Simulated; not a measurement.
# Tuning the hybrid under G0W0: GeS (Pnma)

Aim: G0W0 for GeS (Pnma) as the exact-exchange fraction of the start is raised.

Calculated with an electronic-structure code; G0W0 on a series of starts, plane waves, PAW.

**Experimental background.**

- Gap 1.78 eV: optical gap: neutral exciton X, direct transition at Gamma, polarized along armchair; exciton binding not added; photoluminescence and reflectance contrast; 5 K; bulk crystal (“Anisotropic Optical and Vibrational Properties of GeS”, 2021, pmc:8624986).

- Gap 1.778 eV: optical gap: free neutral exciton (X) energy extrapolated to 0 K, armchair polarized, from PL; temperature-dependent photoluminescence, O'Donnell fit; 0 K; bulk crystal (about 50 nm thick flake encapsulated in h-BN) (“Optical properties of orthorhombic germanium sulfide: Unveiling the Anisotropic Nature of Wannier Exciton”, 2023, arxiv:2305.00174).

## (1) Set-up

It takes space group Pnma (No. 62, orthorhombic). The conventional cell has a = 10.481 Å, b = 3.646 Å, c = 4.299 Å, α = 90.00°, β = 90.00°, γ = 90.00°. Ge has 3 S at 2.44 to 2.45 Å nearest. Nearest to S lie 3 Ge at 2.44 to 2.45 Å. Farther neighbours and most contacts between anions are not listed.

The cell and positions come from the Crystallography Open Database and are kept as given unless a step says otherwise.

## (2) Start PBE

G0W0 replaces the xc potential by the self-energy, built once from these orbitals. Only a window of levels is corrected, while the sums run over the empty bands that the input names. This step takes PAW set soft_1 files.

This step: G0W0 on PBE, plane waves, PAW; PAW set soft_1.

The input, input.yaml:

```yaml
crystal:
  lattice:
    - [10.481, 0.0, 0.0]
    - [0.0, 3.646, 0.0]
    - [0.0, 0.0, 4.299]
  atoms:
    - { symbol: Ge, position: [0.1221, 0.25, 0.1277] }
    - { symbol: Ge, position: [0.3779, 0.75, 0.6277] }
    - { symbol: Ge, position: [0.6221, 0.25, 0.3723] }
    - { symbol: Ge, position: [0.8779, 0.75, 0.8723] }
    - { symbol: S, position: [0.8495, 0.25, 0.5023] }
    - { symbol: S, position: [0.6505, 0.75, 0.0023] }
    - { symbol: S, position: [0.3495, 0.25, 0.9977] }
    - { symbol: S, position: [0.1505, 0.75, 0.4977] }
kpoints:
  mp_grid: { grid: [2, 4, 4] }
hamiltonian:
  xc: pbe
  pseudopotentials: { kind: paw, paw: { folder: soft_1 } }
scf:
  occupations: { method: fixed }
gw:
  n_empty_bands: 685
  ecut_chi: 150.0
  qp_bands: [v2, c2]
  qp_kpoints: band_edges
  screening: { model: contour_deformation }
```

Launch:

```bash
> dft run input.yaml --threads 3 --pin off --max-ram 92160MiB --backend cuda --events-out ev --progress --plain --runs-dir out --devices 1 --max-vram 13GiB
```

Numbers of over 12 decimals in the logs are rounded to 6 here.

The program printed:

```text
GPUs: using 1 of 1 available (devices: 1).
Engine: dft, x86_64-unknown-linux-gnu
Pseudopotentials: kind: paw
Pseudopotential: Ge, paw, valence charge 14, recommended cutoff 420 eV (normal), soft_1/Ge.paw
Pseudopotential: S, paw, valence charge 6, recommended cutoff 420 eV (normal), soft_1/S.paw
Functional definition: PBE
  parameter kappa = 0.804
  parameter beta = 0.066725
  exchange = pbe_x(kappa = kappa, mu = beta*pi^2/3)
  correlation = pbe_c(beta = beta)
device memory: the entry about to start is reckoned to put 2.4 GiB on a device that reports 35.7 GiB free (of which the cap on the GPU budget leaves the run 13.0 GiB)
GPU FFT provider: cuFFT
GPU libraries: cuBLAS 13.8.2, cuFFT 12.4.0, cuSOLVER 12.3.4
Crystal: 8 atoms, lattice volume = 164.281 Å³
Basis set: ecut = 420 eV, 3225 PW (Γ)
Bands: 48, of which v1, the nominal top of the filled ones, is band 40 counted from 1 (39 counted from 0)
Symmetry: 8 space group operations
Space group: Pnma (ITA 62), of the structure as read, at distance tolerance 5.5e-5 Å
k-points: 18 of 32
Non-local potential: Ge, projectors of the file, l = 0: 2, l = 1: 2, l = 2: 3, l = 3: 1
Non-local potential: S, projectors of the file, l = 0: 2, l = 1: 2, l = 2: 1
PAW form: soft (Blöchl's): semilocal exchange-correlation on the pseudo side does not see the compensation charge
PAW one-centre angular grid: Ge, 590 points (default); XC on 64 Gauss nodes
PAW one-centre angular grid: S, 110 points (default); XC on 64 Gauss nodes
Initial density: superposition of atomic densities (chi_scale 0.1, normalization cell, long waves kept (reshape's long-wave potential 0.02 eV rms))
Initial wavefunctions: pseudopotential atomic-orbital guess
GPU buffer pool allocated for 54000 grid points (all kernels)
GPU transforms: local potential and band sums: pruned to the plane-wave sphere, on 72×25×30
Functional: x = pbe(κ = 0.804, μ = 0.219515), c = pbe(β = 0.066725)
SCF iter   1: F=—  HF=-20790.543184 eV  |F-HF|=—  |Δ(HF+E_count)|=         —  Δρ=2.98e-2  dr2=1.20e0  ethr=3.10e-3  ⟨swp⟩=5.0  Hψ=2965  notcnv=0  defer=90
preconditioner: auto → Resta (q_TF=auto, 2.420 Å⁻¹)  ε∞=3.0  [insulator: Δε(μ)=1.199 eV  Ē_g=18.537 eV  n_scr=44 (ndim 8)  ℏωp=25.9 eV  f_vac=0.000  ε∞_Penn≈3.0]
SCF iter   2: F=—  HF=-20790.320226 eV  |F-HF|=—  |Δ(HF+E_count)|=   2.23e-1  Δρ=1.56e-2  dr2=3.13e-1  ethr=1.51e-3  ⟨swp⟩=2.0  Hψ=1054  notcnv=0  defer=98
SCF iter   3: F=—  HF=-20790.288265 eV  |F-HF|=—  |Δ(HF+E_count)|=   3.20e-2  Δρ=2.66e-3  dr2=9.96e-3  ethr=3.91e-4  ⟨swp⟩=3.1  Hψ=1573  notcnv=0  defer=100
SCF iter   4: F=—  HF=-20790.285274 eV  |F-HF|=—  |Δ(HF+E_count)|=   2.99e-3  Δρ=1.08e-3  dr2=1.67e-3  ethr=1.24e-5  ⟨swp⟩=2.9  Hψ=1603  notcnv=0  defer=102
SCF iter   5: F=—  HF=-20790.285809 eV  |F-HF|=—  |Δ(HF+E_count)|=   5.35e-4  Δρ=3.26e-4  dr2=1.62e-4  ethr=2.08e-6  ⟨swp⟩=2.0  Hψ=1567  notcnv=0  defer=102
SCF iter   6: F=—  HF=-20790.285935 eV  |F-HF|=—  |Δ(HF+E_count)|=   1.26e-4  Δρ=1.15e-4  dr2=1.99e-5  ethr=2.03e-7  ⟨swp⟩=2.4  Hψ=1313  notcnv=0  defer=92
SCF iter   7: F=—  HF=-20790.285957 eV  |F-HF|=—  |Δ(HF+E_count)|=   2.18e-5  Δρ=2.76e-5  dr2=1.46e-6  ethr=2.49e-8  ⟨swp⟩=2.0  Hψ=1224  notcnv=0  defer=68
SCF iter   8: F=-20790.285958 eV  HF=-20790.285958 eV  |F-HF|=5.75e-8  |Δ(HF+E_count)|=   1.16e-6  Δρ=6.43e-6  dr2=5.60e-8  ethr=1.25e-10  ⟨swp⟩=10.1  Hψ=3797  notcnv=0
SCF 1 converged in 8 iterations: F = -20790.285958 eV  dr2 = 5.60e-8
[...]
device memory: the entry about to start is reckoned to put 2.9 GiB (of the 3.0 GiB reckoned in all, the device holds 0.1 GiB already) on a device that reports 40.9 GiB free (of which the cap on the GPU budget leaves the run 12.9 GiB)
NSCF: frozen V_eff on 18 k-points
[...]
device memory: the entry about to start is reckoned to put 6.5 GiB on a device that reports 44.3 GiB free (of which the cap on the GPU budget leaves the run 13.0 GiB)
NSCF: frozen V_eff on 18 k-points
G₀W₀ screening: q 1/18
[... further progress lines ...]
SCF converged after 8 iterations
Free energy (F): -20790.285958 eV
Harris-Foulkes:  -20790.285958 eV  (|F-HF|=5.75e-8)
Internal energy: -20790.285958 eV  (E = F + TS)
E sigma→0 (E₀):  -20790.285958 eV
Fermi energy:    7.550499 eV
--- Per-component energies (eV) ---
  E_band       = -600.763070
  E_kinetic    = 787.243233
  E_local      = -9396.406198  (includes V_loc(G=0)·N_el)
  E_nonlocal   = 990.289820
  E_hartree    = 4385.479140
  E_xc         = -643.642053
  E_vxc        = -591.691747  (∫ρ·V_xc dr)
  E_paw        = -10463.173431  (= ΣΔE_a)
  E_vpaw       = -1161.150910  (= ΣTr[D̂ρ^β])
  E_aug_tail   = 0.000069  (compensation charges beyond the density's cutoff)
  E_ewald      = -6450.076537
  E_smearing   = -0.000000  (= −TS)
  E_closure    = 0.000000  (closes the sum)
  Σ components = -20790.285958   (vs F -20790.285958, Δ=0.00e0)
--- Band table (eV; the first three rows and the last of 18) ---
  k-point 0: bands = [... 36 lower, 5.8883, 6.7008, 6.7097, 7.5505, 8.6770, 10.1295, 10.3367, 10.6053, ... 4 higher]
  k-point 1: bands = [... 36 lower, 5.9345, 6.5088, 7.2950, 7.4668, 9.0768, 9.4518, 10.0103, 10.3506, ... 4 higher]
  k-point 2: bands = [... 36 lower, 6.5990, 6.5990, 7.3677, 7.3677, 9.2867, 9.2867, 10.1560, 10.1560, ... 4 higher]
  k-point 17: bands = [... 36 lower, 6.1142, 6.1142, 6.1142, 6.1142, 10.3934, 10.3934, 10.3934, 10.3934, ... 4 higher]
--- G₀W₀: contour deformation, 7 samples at zero and on the imaginary axis and 1 off it, 32 q-points, 685 empty bands' worth ---
  eigenvalues of the whole cell's RPA ε∞ on this k-mesh (on a slab, of 1 + 4πα/V) = 11.0543, 11.5782, 16.0271; static W/v taken at q = 0 is 0.080495
  bands read: the sum over 725 bands ends inside a degenerate multiplet in 14 slots, whose members it reads at an even weight; the widest, k=15: bands 725 to 728 (counted from 1) at 1/4 each
  gw.qp_kpoints: band_edges: 10 of 18 stored k-points solved, in 1 pass; an edge of the gap read off the rows below is read off those points alone
    valence top: of the k-points left out ik 10 came nearest to being solved in a further pass, in band 40 (counted from 1, as in the quasiparticle table): it holds the edge there only if its correction is more favourable than any solved in that band by at least 0.576 eV; those differ by 0.143 eV
    conduction bottom: of the k-points left out ik 7 came nearest to being solved in a further pass, in band 42 (counted from 1, as in the quasiparticle table): it holds the edge there only if its correction is more favourable than any solved in that band by at least 0.566 eV; those differ by 0.068 eV
    ik  band        ε_KS         Σx   Σc(E_QP)       V_xc       Z   E_QP_lin       E_QP  E_QP is
     0    39      6.7097   -16.7417     1.6492   -14.5675  0.7381     6.1789     6.1848  root
     0    40      7.5505   -16.9981     1.0794   -15.4685  0.7475     7.0973     7.1002  root
     0    41      8.6770    -8.5098    -3.6619   -12.1722  0.7742     8.6775     8.6775  root
     0    42     10.1295    -7.7688    -4.1756   -11.9580  0.7652    10.1431    10.1431  root
     1    39      7.2950   -16.8304     1.0486   -15.3374  0.7479     6.8476     6.8506  root
     1    40      7.4668   -17.0271     0.9863   -15.5940  0.7485     7.0172     7.0200  root
     1    41      9.0768    -8.4528    -3.8277   -12.3164  0.7715     9.1127     9.1127  root
     1    42      9.4518    -9.1405    -3.9925   -13.1846  0.7717     9.5034     9.5034  root
     2    39      7.3677   -16.3648     0.5958   -15.3687  0.7546     6.9652     6.9673  root
     2    40      7.3677   -16.3648     0.5958   -15.3687  0.7546     6.9652     6.9673  root
     2    41      9.2867    -9.5734    -3.7733   -13.3749  0.7696     9.3149     9.3149  root
     2    42      9.2867    -9.5734    -3.7733   -13.3749  0.7696     9.3149     9.3149  root
     3    39      6.9620   -16.2722     1.2214   -14.5367  0.7467     6.4433     6.4480  root
     3    40      7.2098   -16.7444     1.0049   -15.2497  0.7503     6.7164     6.7200  root
[...]
12    42      9.4171    -8.9005    -3.8598   -12.7959  0.7672     9.4527     9.4527  root
    15    39      6.0693   -15.8792     1.4020   -13.9342  0.7419     5.5201     5.5264  root
    15    40      6.0693   -15.8792     1.4020   -13.9342  0.7419     5.5201     5.5264  root
    15    41      9.3865    -9.1252    -3.8659   -13.0208  0.7681     9.4161     9.4161  root
    15    42      9.3865    -9.1252    -3.8659   -13.0208  0.7681     9.4161     9.4161  root
```

The job ended after 76 s (1 × NVIDIA H100 80GB HBM3 (shared by 6 runs) with 3 threads of AMD EPYC 7R13 (Zen 3), shared host; peak memory 3.1 GiB).

Numbers from this step:

| Property | Result |
| --- | --- |
| bands summed | 725 |
| RPA ε∞ on this mesh (eigenvalues) | 11.05, 11.58, 16.03 |
| plane waves in the screening matrix | 695 |
| q-points in the mesh | 32 |
| G0W0 gap on the mesh | 1.577 eV |
| k of the valence top | 0, 0, 0 |
| k of the conduction bottom | 0, 0, 0 |
| starting gap on the mesh | 1.126 eV |
| Z at the valence top | 0.7475 |
| Z at the conduction bottom | 0.7742 |
| least direct G0W0 gap on the computed points | 1.577 eV |

The gap on the mesh goes from 1.13 eV to 1.58 eV, a correction of +0.45 eV. Between the two edge states, bare exchange in place of the xc potential would open the gap by 5.19 eV, and correlation takes back 4.74 eV.

## (3) Start PBE with 10 % screened exact exchange

The share of exact exchange in the start is moved, to follow start and result together. These starts are built on PBE, whatever the semilocal base run was.

This step: G0W0 on PBE, screened, (fraction 0.1, omega 0.2078 1/A), plane waves, PAW; PAW set soft_1.

input.yaml: that of step 2 with these lines changed.

```diff
@@ -17,3 +17,6 @@
 hamiltonian:
-  xc: pbe
+  xc:
+    exchange: pbe
+    correlation: pbe
+    exx: { coeff: 0.1, omega: 0.2078 }
   pseudopotentials: { kind: paw, paw: { folder: soft_1 } }
```

The program printed:

```text
GPUs: using 1 of 1 available (devices: 1).
[...]
davidson cushion auto → on  (no smearing: the cushion is to keep the highest requested band from converging to the state above it; pin scf.eigensolver.cushion to override)
[...]
GPU FFT provider: cuFFT
GPU libraries: cuBLAS 13.8.2, cuFFT 12.4.0, cuSOLVER 12.3.4
Crystal: 8 atoms, lattice volume = 164.281 Å³
Basis set: ecut = 420 eV, 3225 PW (Γ)
Bands: 48, of which v1, the nominal top of the filled ones, is band 40 counted from 1 (39 counted from 0)
Symmetry: 8 space group operations
[...]
k-points: 18 of 32
[...]
GPU buffer pool allocated for 54000 grid points (all kernels)
[...]
SCF iter   1: F=—  HF=-20790.358396 eV  |F-HF|=—  |Δ(HF+E_count)|=         —  Δρ=2.96e-2  dr2=1.20e0  ethr=1.00e-1  ⟨swp⟩=4.4  Hψ=2534  notcnv=0
[...]
0    39      6.5232   -16.6072     1.3811   -14.8184  0.7533     6.1127     6.1156  root
     0    40      7.4147   -17.0080     1.0630   -15.5815  0.7590     7.0496     7.0513  root
     0    41      8.7651    -8.3846    -3.6495   -12.0017  0.7843     8.7327     8.7327  root
     0    42     10.2472    -7.5829    -4.1370   -11.6771  0.7762    10.2044    10.2043  root
     1    39      7.1582   -16.8005     1.0159   -15.4264  0.7597     6.7983     6.7999  root
     1    40      7.3365   -17.0168     0.9555   -15.6963  0.7603     6.9698     6.9715  root
     1    41      9.1835    -8.3298    -3.8028   -12.1219  0.7818     9.1728     9.1728  root
     1    42      9.5736    -9.0250    -3.9753   -12.9972  0.7817     9.5704     9.5704  root
[...]
15    39      5.8842   -15.8735     1.3592   -14.0831  0.7539     5.4497     5.4531  root
    15    40      5.8842   -15.8735     1.3592   -14.0831  0.7539     5.4497     5.4531  root
    15    41      9.4934    -8.9695    -3.8419   -12.7930  0.7785     9.4749     9.4749  root
    15    42      9.4934    -8.9695    -3.8419   -12.7930  0.7785     9.4749     9.4749  root
[key lines of the parts left out:]
Free energy (F): -20792.261833 eV
Fermi energy:    7.414660 eV
```

Elapsed: 2.7 min, on 1 × NVIDIA H100 80GB HBM3 (shared by 6 runs) with 3 threads; peak memory 3.5 GiB.

Numbers from this step:

* bands summed: 725
* RPA ε∞ on this mesh (eigenvalues): 9.993, 10.46, 13.67
* plane waves in the screening matrix: 695
* q-points in the mesh: 32
* G0W0 gap on the mesh: 1.681 eV
* k of the valence top: 0, 0, 0
* k of the conduction bottom: 0, 0, 0
* starting gap on the mesh: 1.350 eV
* Z at the valence top: 0.7590
* Z at the conduction bottom: 0.7843
* least direct G0W0 gap on the computed points: 1.681 eV

Against the run with 2×4×4 mesh, 685 empty bands, screening to 150 eV, PAW set soft_1 files on PBE, the gap moves by +0.10 eV, while the start moved by +0.22 eV.

## (4) Start PBE with 15 % screened exact exchange

This step: G0W0 on PBE, screened, (fraction 0.15, omega 0.2078 1/A), plane waves, PAW; PAW set soft_1.

input.yaml: that of step 3 with these lines changed.

```diff
@@ -20,3 +20,3 @@
     correlation: pbe
-    exx: { coeff: 0.1, omega: 0.2078 }
+    exx: { coeff: 0.15, omega: 0.2078 }
   pseudopotentials: { kind: paw, paw: { folder: soft_1 } }
```

The program printed:

```text
GPUs: using 1 of 1 available (devices: 1).
[...]
GPU FFT provider: cuFFT
GPU libraries: cuBLAS 13.8.2, cuFFT 12.4.0, cuSOLVER 12.3.4
Crystal: 8 atoms, lattice volume = 164.281 Å³
Basis set: ecut = 420 eV, 3225 PW (Γ)
Bands: 48, of which v1, the nominal top of the filled ones, is band 40 counted from 1 (39 counted from 0)
Symmetry: 8 space group operations
[...]
k-points: 18 of 32
[...]
1    41      9.2389    -8.2701    -3.7891   -12.0239  0.7866     9.2036     9.2036  root
     1    42      9.6375    -8.9688    -3.9653   -12.9010  0.7864     9.6045     9.6044  root
[...]
15    39      5.7901   -15.8712     1.3389   -14.1604  0.7595     5.4159     5.4182  root
    15    40      5.7901   -15.8712     1.3389   -14.1604  0.7595     5.4159     5.4182  root
    15    41      9.5486    -8.8934    -3.8290   -12.6787  0.7834     9.5049     9.5049  root
    15    42      9.5486    -8.8934    -3.8290   -12.6787  0.7834     9.5049     9.5049  root
[key lines of the parts left out:]
Free energy (F): -20793.285456 eV
Fermi energy:    7.344736 eV
```

Run time: 3.5 min. Hardware: 1 × NVIDIA H100 80GB HBM3 (shared by 6 runs) with 3 threads; peak memory 3.5 GiB; 4.7 min of CPU time.

This step gave:

```
bands summed                                 : 725
RPA ε∞ on this mesh (eigenvalues)            : 9.521, 9.963, 12.71
plane waves in the screening matrix          : 695
G0W0 gap on the mesh                         : 1.733 eV
k of the valence top                         : 0, 0, 0
k of the conduction bottom                   : 0, 0, 0
starting gap on the mesh                     : 1.467 eV
least direct G0W0 gap on the computed points : 1.733 eV
```

Against the run with 2×4×4 mesh, 685 empty bands, screening to 150 eV, PAW set soft_1 files on PBE with 10 % screened exact exchange, the gap moves by +0.05 eV, while the start moved by +0.12 eV.

## (5) Start PBE with 30 % screened exact exchange

This step: G0W0 on PBE, screened, (fraction 0.3, omega 0.2078 1/A), plane waves, PAW; PAW set soft_1.

input.yaml: that of step 4 with these lines changed.

```diff
@@ -20,3 +20,3 @@
     correlation: pbe
-    exx: { coeff: 0.15, omega: 0.2078 }
+    exx: { coeff: 0.3, omega: 0.2078 }
   pseudopotentials: { kind: paw, paw: { folder: soft_1 } }
```

The program printed:

```text
GPUs: using 1 of 1 available (devices: 1).
[...]
GPU FFT provider: cuFFT
GPU libraries: cuBLAS 13.8.2, cuFFT 12.4.0, cuSOLVER 12.3.4
Crystal: 8 atoms, lattice volume = 164.281 Å³
Basis set: ecut = 420 eV, 3225 PW (Γ)
Bands: 48, of which v1, the nominal top of the filled ones, is band 40 counted from 1 (39 counted from 0)
Symmetry: 8 space group operations
[...]
k-points: 18 of 32
[...]
1    41      9.4134    -8.0970    -3.7441   -11.7264  0.8002     9.2989     9.2988  root
     1    42      9.8407    -8.8052    -3.9301   -12.6033  0.7996     9.7088     9.7086  root
[...]
15    39      5.5017   -15.8654     1.2812   -14.4028  0.7754     5.3197     5.3202  root
    15    40      5.5017   -15.8654     1.2812   -14.4028  0.7754     5.3197     5.3202  root
    15    41      9.7212    -8.6713    -3.7870   -12.3344  0.7972     9.5974     9.5972  root
    15    42      9.7212    -8.6713    -3.7870   -12.3344  0.7972     9.5974     9.5972  root
[key lines of the parts left out:]
Free energy (F): -20796.495490 eV
Fermi energy:    7.127193 eV
```

Elapsed: 3.2 min, on 1 × NVIDIA H100 80GB HBM3 (shared by 6 runs) with 3 threads; peak memory 3.5 GiB; 4.3 min of CPU time.

This step gave:

```yaml
bands_summed: 725
rpa_eps_infinity_on_this_mesh_eigenvalues: 8.302, 8.706, 10.45
plane_waves_in_the_screening_matrix: 695
g0w0_gap_on_the_mesh: 1.890 eV
k_of_the_valence_top: 0, 0, 0
k_of_the_conduction_bottom: 0, 0, 0
starting_gap_on_the_mesh: 1.833 eV
least_direct_g0w0_gap_on_the_computed_points: 1.890 eV
```

Against the run with 2×4×4 mesh, 685 empty bands, screening to 150 eV, PAW set soft_1 files on PBE with 15 % screened exact exchange, the gap moves by +0.16 eV, while the start moved by +0.37 eV.

(Continued in part 2 of 2.)

[Paths, hosts, dates, memory and timing lines, banners, echoed tables and standing remarks are left out of the program output.]

[Logs are printed without paths, hosts, clocks, repeated set-up lines and the standing remarks that a program may print on its own settings, such as how far it seeks lower states.]

[Runs of the session that timed out or met a known fault of the program may be left out.]

[Cells called generated may have been cut or substituted from an entry of the Crystallography Open Database or the Materials Project.]

[Hosts, paths, dates, database ids (printed as entryN), source tags and the programs' standing remarks are cut or masked in the printed files.]
